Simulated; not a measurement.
# The (100) face of CsCl-type SnSb (slab Sn3Sb2): surface electronic structure, part 2 of 3

How far below the vacuum do the levels of the (100) face of CsCl-type SnSb (slab Sn3Sb2) lie, and where along the normal do they sit? Spin–orbit coupling is left out of the bands unless a step names it.

DFT, LDA, plane-wave PAW, default files, scalar-relativistic.

So far, work function, upper face (eV): step 3 (relaxation) 4.20.

## (4) Bands by layer

The main run: bands along the zone's path, each state's share in the top and middle regions, the DOS and the planar potential.

Input file input.yaml:

```yaml
crystal:
  lattice:
    - [3.502, 0.0, 0.0]
    - [0.0, 3.502, 0.0]
    - [0.0, 0.0, 23.004]
  atoms:
    - { symbol: Sn, position: [0.5, 0.5, 0.6674869015] }
    - { symbol: Sb, position: [1.0, 1.0, 0.588226273] }
    - { symbol: Sn, position: [0.5, 0.5, 0.5] }
    - { symbol: Sb, position: [1.0, 1.0, 0.411773727] }
    - { symbol: Sn, position: [0.5, 0.5, 0.3325130985] }
kpoints:
  mp_grid: { grid: [10, 10, 1] }
scf:
  occupations: { method: fermi_dirac, width: 0.05 }
  n_extra_bands: 9
hamiltonian:
  xc: lda
  pseudopotentials: { kind: paw }
output:
  forces: true
  write_potential: true
  volumetric_format: []
  efg: { contact_densities: true }
  dos:
    projected: true
    de: 0.05
    e_range: [-30, 12]
    method: { smearing: { sigma: 0.15, scheme: gaussian } }
  eigenstates:
    kpoints:
      - [0.5, 0.5, 0.0]
      - [0.475, 0.475, 0.0]
      - [0.45, 0.45, 0.0]
      - [0.425, 0.425, 0.0]
      - [0.4, 0.4, 0.0]
      - [0.375, 0.375, 0.0]
      # [... 40 more points ...]
      - [0.5, 0.42857143, 0.0]
      - [0.5, 0.46428571, 0.0]
    e_range: [-8.0, 4.0]
    unfold:
      supercell_matrix: [[1, 0, 0], [0, 1, 0], [0, 0, 1]]
      layers:
        axis: 3
        edges: [0.15863, 0.43383, 0.43393, 0.56607, 0.56617, 0.841369]
```

Launch:

```sh
dft run input.yaml --threads 4 --pin off --max-ram 8192MiB --backend cpu --events-out ev --progress --plain --runs-dir out
```

Numbers of over 12 decimals in the logs are rounded to 6 here.

Output:

```text
[...]
Crystal: 5 atoms, lattice volume = 282.121 Å³
Basis set: ecut = 420 eV, 5497 PW (Γ)
Bands: 45, of which v1, the nominal top of the filled ones, is band 36 counted from 1 (35 counted from 0)
Symmetry: 16 space group operations
[...]
k-points: 21 of 100
[...]
SCF iter   1: F=—  HF=-30309.008088 eV  |F-HF|=—  |Δ(HF+E_count)|=         —  Δρ=5.11e-3  dr2=2.02e-1  ethr=1.77e-3  ⟨swp⟩=9.5  Hψ=4563  notcnv=0  defer=7
[...]
SCF iter   7: F=-30308.978666 eV  HF=-30308.978666 eV  |F-HF|=6.82e-9  |Δ(HF+E_count)|=   1.44e-7  Δρ=1.99e-6  dr2=8.89e-9  ethr=1.39e-10  ⟨swp⟩=21.7  Hψ=8179  notcnv=0
SCF 1 converged in 7 iterations: F = -30308.978666 eV  dr2 = 8.89e-9
[...]
SCF converged after 7 iterations
Free energy (F): -30308.978666 eV
[...]
Internal energy: -30308.961276 eV  (E = F + TS)
E sigma→0 (E₀):  -30308.969971 eV
Entropy (-TS):   -0.017390 eV (-3.478 meV/atom)
Fermi energy:    3.114881 eV
[...]
--- Forces (eV/Å), atoms counted from 1 ---
  atom   1  Sn     0.00000000     0.00000000    -0.09477734
  atom   2  Sb     0.00000000     0.00000000     0.23144659
  atom   3  Sn     0.00000000    -0.00000000     0.00000000
  atom   4  Sb     0.00000000     0.00000000    -0.23144659
  atom   5  Sn     0.00000000     0.00000000     0.09477734
  max |Σ_I F_I| component: 3.16e-30 eV/Å
[...]
atom   1  Sn V_zz =    -3.541766   η = 0.0000   by run symmetry: allowed
            electrostatic potential = -8165.146786 V   contact ρ = 1231521.238179 e/Å³
  atom   2  Sb V_zz =    -4.521116   η = 0.0000   by run symmetry: allowed
            electrostatic potential = -8401.856333 V   contact ρ = 1344787.004608 e/Å³
  atom   3  Sn V_zz =    +5.994607   η = 0.0000   by run symmetry: allowed
            electrostatic potential = -8165.160488 V   contact ρ = 1231521.346449 e/Å³
  atom   4  Sb V_zz =    -4.521116   η = 0.0000   by run symmetry: allowed
            electrostatic potential = -8401.856333 V   contact ρ = 1344787.004608 e/Å³
  atom   5  Sn V_zz =    -3.541766   η = 0.0000   by run symmetry: allowed
            electrostatic potential = -8165.146786 V   contact ρ = 1231521.238179 e/Å³
--- Band table (eV; the first three rows and the last of 21) ---
  k-point 0: bands = [... 32 lower, 2.6676, 2.7786, 3.4104, 3.4104, 4.3121, 6.1952, 6.1952, 6.2092, ... 5 higher]
  k-point 1: bands = [... 32 lower, 2.0368, 2.8006, 3.3722, 3.5298, 4.5852, 5.1923, 6.3058, 6.4514, ... 5 higher]
  k-point 2: bands = [... 32 lower, 1.5486, 2.2243, 3.1932, 3.8781, 4.2876, 4.6040, 5.9068, 6.6218, ... 5 higher]
  k-point 20: bands = [... 32 lower, -1.2538, -1.2538, 1.2101, 1.2101, 1.4185, 2.4048, 2.8691, 3.3108, ... 5 higher]
```

The job ended after 20 s (4 threads of Arm Neoverse N1, shared host; peak memory 0.88 GiB; 76 s of CPU time).

Numbers from this step:

```yaml
free_energy: -30308.9787 eV
energy_at_zero_smearing: -30308.9700 eV
smearing_term_ts: 0.01739 eV
fermi_energy: 3.115 eV
share_of_occupied_states_in_no_projected_shell: 0.0034 of the occupied states in the window
dos_at_the_fermi_level: 2.318 states/eV/cell
work_function_upper_face: 4.131 eV
work_function_lower_face: 4.131 eV
```

A(k,E), total over k along the path and E. Zero: Fermi level.

Ten even steps from '0' (0.0 eV⁻¹) to '9' (5.6 eV⁻¹), each cell a mean:
```
677121152142112102324364533346
002430213333042200145623169510
001102331311212135320064511300
240234302000101343502346551262
337431020132334334050002313333
426302111105553421310000253203
431231202034752200002320113123
220035450353120010000002023462
232363214431012243000000113632
645410013520003121202333510016
130223457412324202250000030011
004621242000000410111000252120
003036520000000033102333139500
022222100000000010200023314630
653121000000000002022310021356
212310000000000000331002200151
962000000123332000002231000049
323000023200001210000000001213
323423300000000010000000021133
023563320000000002000002300220
000021013200000234412220012200
000001000023332100340000222100
```
Columns: k along the path (Å⁻¹) from 0 to 3.06; rows upwards: E (eV) from -7.7 to 2.55.

A(k,E), top over k along the path and E. Zero: Fermi level.

Values in eV⁻¹, 12 rows by 16 columns, each cell a mean:
```
0.84 0.78 0.44 0.43 0.68 0.57 0.31 0.57 0.24 0.40 0.80 1.13 0.93 0.80 0.92 0.76
0.46 0.26 0.41 0.65 0.33 0.30 0.37 0.30 0.62 0.87 0.40 0.59 1.22 0.89 0.69 0.41
0.89 1.00 0.73 0.32 0.23 0.45 0.83 0.82 0.68 0.64 0.57 0.07 0.33 0.57 0.72 0.94
0.62 0.53 0.43 0.32 0.34 0.61 1.04 0.72 0.30 0.06 0.17 0.38 0.26 0.60 0.37 0.60
0.43 0.40 0.98 0.76 0.70 0.83 0.15 0.40 0.56 0.35 0.03 0.06 0.29 0.31 0.90 0.51
0.61 0.56 0.33 0.51 0.97 0.59 0.42 0.58 0.24 0.41 0.61 0.45 0.40 0.52 0.05 0.46
0.06 0.75 0.64 0.83 0.34 0.02 0.02 0.02 0.52 0.38 0.26 0.40 0.43 0.80 0.81 0.12
0.49 0.60 0.45 0.25 0.02 0.01 0.01 0.01 0.13 0.22 0.21 0.43 0.44 0.39 1.04 0.64
1.20 0.38 0.22 0.02 0.02 0.03 0.05 0.04 0.02 0.30 0.46 0.22 0.31 0.15 0.13 1.18
0.81 0.34 0.04 0.20 0.38 0.37 0.40 0.38 0.30 0.02 0.02 0.10 0.03 0.05 0.34 0.78
0.27 0.80 0.97 0.62 0.13 0.02 0.01 0.02 0.10 0.23 0.03 0.13 0.28 0.32 0.53 0.28
0.02 0.03 0.16 0.11 0.33 0.43 0.43 0.42 0.40 0.60 0.61 0.20 0.16 0.47 0.34 0.03
```
Columns: k along the path (Å⁻¹) from 0 to 3.06; rows upwards: E (eV) from -7.7 to 2.55.

A(k,E), middle over k along the path and E. Zero: Fermi level.

Ten even steps from '0' (0.01 eV⁻¹) to '9' (2.08 eV⁻¹), each cell a mean:
```
455132032032111001212242333334
002440113332031100023421157310
001101221310102033210043411200
020212202000001322402234341130
114210020121112123030001212112
224101111103233421210000132202
431012201013642200001210003223
230034230133110010000002011462
232341102231011122000000112532
744310001520002010101111300017
130223336312223201120000030012
014620131000000310010000132120
002023420000000023101222026400
012002100000000010200012214310
221021000000000001032210031322
112310000000000000231003300151
962000000112221000002341000059
012000023100000210000000001200
410202300000000010000000021014
034552110000000002000002300020
000031001100000112212320000300
000002000012221000230000003100
```
Columns: k along the path (Å⁻¹) from 0 to 3.06; rows upwards: E (eV) from -7.7 to 2.55.

Peaks of A(k,E) at the labelled points: for each region the eleven nearest the zero at most, each over 6 % of that point's highest, and the highest may be left out; weight and spread sum the levels within three half widths or 0.3 eV, so near peaks share levels. Peaks of the spectral function, the first 40 of 78 rows:

```tsv
point	weight on	E (eV)	A (1/eV)	weight near the peak	rms spread of levels (eV)
M	total	-5.16	13.77	3	0.06
M	total	-5.04	8.284	3	0.06
M	total	-4.36	12.48	2	0
M	total	-1.9	13.02	3	0.098
M	total	-1.7	7.097	3	0.098
M	total	-0.72	6.29	1	0
M	total	-0.24	6.557	1	0
M	total	0.2	12.79	2	0
M	total	1.14	6.404	1	0
M	total	2.3	12.41	2	0
M	top	-5.16	4.212	0.93	0.061
M	top	-5.04	2.671	0.93	0.061
M	top	-4.36	5.453	0.876	0
M	top	-1.9	3.731	0.833	0.096
M	top	-1.7	1.861	0.833	0.096
M	top	-0.72	1.851	0.293	0
M	top	-0.24	2.042	0.309	0
M	top	0.2	5.209	0.816	0
M	top	1.14	3.028	0.474	0
M	top	2.3	4.525	0.73	0
M	middle	-5.16	5.337	1.138	0.059
M	middle	-5.04	2.939	1.138	0.059
M	middle	-4.36	1.565	0.247	0
M	middle	-1.9	5.559	1.334	0.1
M	middle	-1.7	3.373	1.334	0.1
M	middle	-0.72	2.584	0.413	0
M	middle	-0.24	2.468	0.382	0
M	middle	0.2	2.364	0.366	0
M	middle	1.14	0.346	0.051	0
M	middle	2.3	3.351	0.54	0
Γ	total	-7.5	6.302	1	0
Γ	total	-5.3	6.334	1	0
Γ	total	-2.16	6.357	1	0
Γ	total	-0.44	13.74	3	0.052
Γ	total	-0.34	8.698	3	0.052
Γ	total	0.3	12.76	2	0
Γ	total	1.2	6.424	1	0
Γ	top	-7.5	2.388	0.379	0
Γ	top	-5.3	2.34	0.369	0
Γ	top	-2.16	2.244	0.353	0
```

The DOS has structure finer than the step of the table below, so its rows give means over 1 eV, whole bins alone (the curve runs from -30.0 to 2.33 eV). Peaks (eV: height): total -29.0: 65.0, -21.6: 101; Sn 5p -1.2: 1.64, -0.7: 1.64, 0.4: 2.54, 2.2: 2.25; Sb 5p -4.0: 1.40, -3.3: 1.63, -1.8: 1.34, -1.2: 1.52; Sn 5s -8.8: 0.635, -7.0: 2.05, -5.7: 0.778, -2.4: 0.721; Sb 5s -11.6: 0.705, -10.2: 0.807, -9.8: 1.07, -9.3: 0.862.

Table of DOS by E, zero at the Fermi level; means over each step; values in states/eV/cell:

```tsv
E (eV)	total	Sn 5p	Sb 5p	Sn 5s	Sb 5s	Sn 4d	Sb 4d
-29	20.0	0.0132	0.00216	0.00341	2.3e-4	0.00211	20.0
-28	2.7e-4	0	0	0	0	0	2.7e-4
-27	0	0	0	0	0	0	0
-26	0	0	0	0	0	0	0
-25	0	0	0	0	0	0	0
-24	0	0	0	0	0	0	0
-23	0	0	0	0	0	0	0
-22	19.3	0.00619	0.0181	0.00109	0.00640	19.3	0.00147
-21	10.7	0.00334	0.00833	5.9e-4	0.00246	10.6	7.9e-4
-20	0	0	0	0	0	0	0
-19	0	0	0	0	0	0	0
-18	0	0	0	0	0	0	0
-17	0	0	0	0	0	0	0
-16	0	0	0	0	0	0	0
-15	0	0	0	0	0	0	0
-14	0	0	0	0	0	0	0
-13	0.148	0.0185	0.00518	0.0513	0.0725	0	0
-12	0.865	0.193	0.0691	0.205	0.395	6.9e-4	8.9e-5
-11	1.05	0.257	0.109	0.172	0.511	0.00201	2.0e-4
-10	1.17	0.258	0.0961	0.0981	0.707	0.00354	3.7e-4
-9	1.20	0.119	0.239	0.356	0.480	0.00311	3.1e-4
-8	1.49	0.147	0.362	0.745	0.226	0.00246	9.2e-4
-7	2.66	0.244	0.419	1.58	0.398	0.00343	0.00203
-6	1.14	0.0936	0.103	0.729	0.206	9.1e-4	8.3e-4
-5	0.841	0.288	0.271	0.214	0.0607	8.3e-4	2.8e-4
-4	2.10	0.830	0.944	0.259	0.0414	0.00406	0.00127
-3	2.66	1.03	1.13	0.314	0.142	0.00486	0.00163
-2	2.71	1.17	0.982	0.391	0.117	0.00355	0.00149
-1	2.87	1.38	1.10	0.225	0.102	0.00419	0.00212
0	2.75	1.62	0.799	0.111	0.134	0.00321	0.00212
1	3.09	1.81	0.924	0.128	0.0958	0.00320	0.00194
```

Simulated valence spectra by photon energy, shown to 13 eV, since a deeper line would dwarf them at some energies; the 100 % can be that line's tail at the edge; this run's widths, added to any smearing of the DOS itself: Gaussian 0.45 eV, Lorentzian 0.2 eV plus 0.05 an eV of depth. Intensity against binding energy, zero at the Fermi level; values in % of the maximum within 13 eV:

```tsv
binding energy (eV)	21.2 eV	40.8 eV	600 eV	1486.7 eV	5950 eV
-1	3.13	6.15	8.59	6.81	3.24
0	40.7	41.9	37.6	38.3	27.5
1	91.9	92.0	78.8	82.9	62.6
2	83.9	88.6	80.1	83.8	66.1
3	86.5	88.6	82.1	85.7	66.9
4	71.4	73.5	68.9	71.0	53.9
5	26.3	36.3	42.2	41.1	33.0
6	12.9	39.8	59.0	57.5	55.5
7	25.5	69.5	99.5	99.5	99.1
8	21.3	49.3	71.0	69.2	64.5
9	15.7	41.5	63.8	60.8	55.2
10	13.0	40.1	63.9	59.7	52.9
11	9.23	39.0	61.0	55.3	46.0
12	-	34.7	55.1	47.2	35.2
```

Maxima picked by a test of local sharpness, so broad peaks and shoulders can be missing; peaks within 0.45 eV of a curve's cut are left out. Valence peaks, by row:

```tsv
photon energy (eV)	binding energy (eV)	height (% of the maximum within 13 eV)	main shell	its share (%)
21.2	7.15	25.84	Sb 5p	70.93
21.2	4	71.67	Sb 5p	62.19
21.2	3.05	86.82	Sb 5p	60.9
21.2	1.3	100	Sb 5p	55.42
40.8	21.55	3358	Sn 4d	99.97
40.8	6.95	69.64	Sn 5s	49.3
40.8	4	73.69	Sb 5p	45.5
40.8	3.05	88.84	Sb 5p	44.77
40.8	1.3	100	Sn 5p	44.96
600	29	2511	Sb 4d	98.6
600	21.55	4315	Sn 4d	99.23
600	10	63.9	Sb 5s	44.22
600	6.95	100	Sn 5s	54.1
600	4	69.1	Sb 5p	36.93
600	3.05	82.39	Sb 5p	36.75
600	2.35	80.52	Sb 5p	32.16
600	1.3	84.89	Sb 5p	37.38
1487	29	1697	Sb 4d	98.68
1487	21.55	2736	Sn 4d	99.17
1487	9.95	59.78	Sb 5s	50.44
1487	6.95	100	Sn 5s	56.13
1487	4	71.21	Sb 5p	40.72
1487	3.05	86.04	Sb 5p	39.98
1487	2.35	84.03	Sb 5p	35.01
1487	1.3	89.49	Sb 5p	40.28
5950	29	324.1	Sb 4d	98.68
5950	21.55	494.3	Sn 4d	98.96
5950	6.9	100	Sn 5s	65.18
5950	4	54.02	Sb 5p	38.53
5950	3.05	67.07	Sb 5p	36.81
5950	2.35	66.98	Sb 5p	31.52
5950	1.3	67.76	Sb 5p	38.19
```

The planar mean, electrostatic potential oscillates, so the rows of the table below give means over windows of 1 Å about each position, cut where the curve ends. Its maxima inside the range that stand out by 2 % of the span (Å: eV): 7.6: -1.43, 10.5: -2.48, 11.5: -1.43, 12.5: -2.48, 15.4: -1.43. Its minima: 7.2: -2.91, 9.5: -7.26, 10.9: -3.71, 12.1: -3.71, 13.5: -7.26, 15.8: -2.91.

From the Fermi level. The planar mean, electrostatic potential by z; means over each step:

z (Å), planar mean, electrostatic potential (eV) and a bar from the least value:
```
        0       4.13 ##############################
        1       4.13 ##############################
        2       4.13 ##############################
        3       4.13 ##############################
        4       4.13 ##############################
        5       4.06 ##############################
        6       3.23 ###########################
        7      -1.47 ##############
        8      -3.11 #########
        9      -6.06 
       10      -5.16 ###
       11      -2.80 ##########
       12      -2.79 ##########
       13      -5.14 ###
       14      -6.07 
       15      -3.12 #########
       16      -1.49 #############
       17       3.22 ###########################
       18       4.06 ##############################
       19       4.13 ##############################
       20       4.13 ##############################
       21       4.13 ##############################
       22       4.13 ##############################
```

Broadened DOS, unweighted empty DOS against E, zero at the Fermi level; read off at these points:

```tsv
E (eV)	broadened DOS, unweighted empty DOS (states/eV/cell)
-0.93	2.0e-5
-0.82	1.5e-4
-0.72	9.2e-4
-0.62	0.00458
-0.53	0.0187
-0.42	0.0631
-0.33	0.176
-0.23	0.410
-0.12	0.807
-0.03	1.36
0.07	1.98
0.17	2.57
0.28	3.01
0.38	3.26
0.47	3.33
0.57	3.27
0.68	3.17
0.78	3.07
0.88	3.01
0.97	2.99
1.07	3.02
1.18	3.08
1.27	3.16
1.38	3.24
1.48	3.31
1.57	3.37
1.68	3.42
1.77	3.48
```

Recipe: projected DOS times atomic cross section and asymmetry factor (linear light, 0° from the polarisation), occupied states only, Fermi edge at 20 K, a Lorentzian width of 0.2 eV growing by 0.05 eV per eV of binding energy, and a resolution of 0.45 eV. Each atom is damped by exp[−depth/(λ cos θ)], θ = 45° from the normal, λ from the universal curve. Curves are cut 10 eV under the photon energy, above any shell that the free atom's threshold puts out of reach, or at the lower edge of the window: 11.2 eV at 21.2 eV, 27.9 eV at 40.8 eV, 30 eV at 600 eV, 30 eV at 1486.7 eV and 30 eV at 5950 eV. Matrix elements of the solid and inelastic losses aren't modelled, nor non-dipole terms, which matter above 3 keV.

Share of each shell in the spectrum's area (%), by photon energy:

```tsv
shell	21.2 eV	40.8 eV	600 eV	1486.7 eV	5950 eV
Sn 5s	0.0	1.7	1.5	2.3	11.0
Sn 5p	41.7	2.7	0.9	1.5	4.4
Sn 4d	0.0	91.7	60.9	57.7	42.9
Sb 5s	0.1	0.9	1.1	1.8	8.6
Sb 5p	58.2	2.9	1.1	1.9	5.7
Sb 4d	0.0	0.0	34.4	34.8	27.4
```

Regions along c: top from 13.0 to 19.4 Å, middle from 10.0 to 13.0 Å.

States with weight above 0.08 nearest the zero at M of the zone, within the window kept, -8.0 to 2.6 eV (levels that the program groups as degenerate share a row):

```tsv
E (eV)	weight, total	weight, top	weight, middle
-5.16	2.00	0.60	0.79
-5.04	1.00	0.33	0.35
-4.37	2.00	0.88	0.25
-1.91	2.00	0.57	0.85
-1.70	1.00	0.26	0.48
-0.71	1.00	0.29	0.41
-0.25	1.00	0.31	0.38
0.20	2.00	0.82	0.37
1.14	1.00	0.47	0.05
2.29	2.00	0.73	0.54
```

States with weight above 0.08 nearest the zero at Γ of the zone, within the window kept, -8.0 to 2.6 eV (levels that the program groups as degenerate share a row):

```tsv
E (eV)	weight, total	weight, top	weight, middle
-7.50	1.00	0.38	0.24
-5.30	1.00	0.37	0.26
-2.16	1.00	0.35	0.29
-0.45	2.00	0.62	0.75
-0.34	1.00	0.34	0.32
0.29	2.00	0.86	0.27
1.20	1.00	0.40	0.20
```

States with weight above 0.08 nearest the zero at X of the zone, within the window kept, -8.0 to 2.6 eV (levels that the program groups as degenerate share a row):

```tsv
E (eV)	weight, total	weight, top	weight, middle
-6.93	1.00	0.30	0.39
-5.15	1.00	0.27	0.47
-4.05	1.00	0.35	0.29
-3.32	1.00	0.36	0.27
-1.88	1.00	0.42	0.16
-0.44	1.00	0.36	0.27
1.04	1.00	0.34	0.31
2.00	1.00	0.40	0.21
2.04	1.00	0.36	0.27
2.28	1.00	0.40	0.21
```

The largest force component on a free atom is 0.231 eV/Å, so the geometry isn't quite at rest for these settings. The work function differs by 0.07 eV from that of the relaxation's coarser mesh, a measure of the mesh error. At the Fermi level the DOS is 2.32 states/eV a cell, and on the broadened curves Sn 5p holds 59 % of the total there.

[end of part 2 of 3]

[Logs are printed without paths, hosts, clocks, repeated set-up lines and the standing remarks that a program may print on its own settings, such as how far it seeks lower states.]

[Hosts, paths, dates, database ids (printed as entryN), source tags and the programs' standing remarks are cut or masked in the printed files.]

[Maps of the electrostatic potential energy from the program leave out the sawtooth potential of an applied field or a dipole correction, so their vacuum need not be flat; work functions include it.]
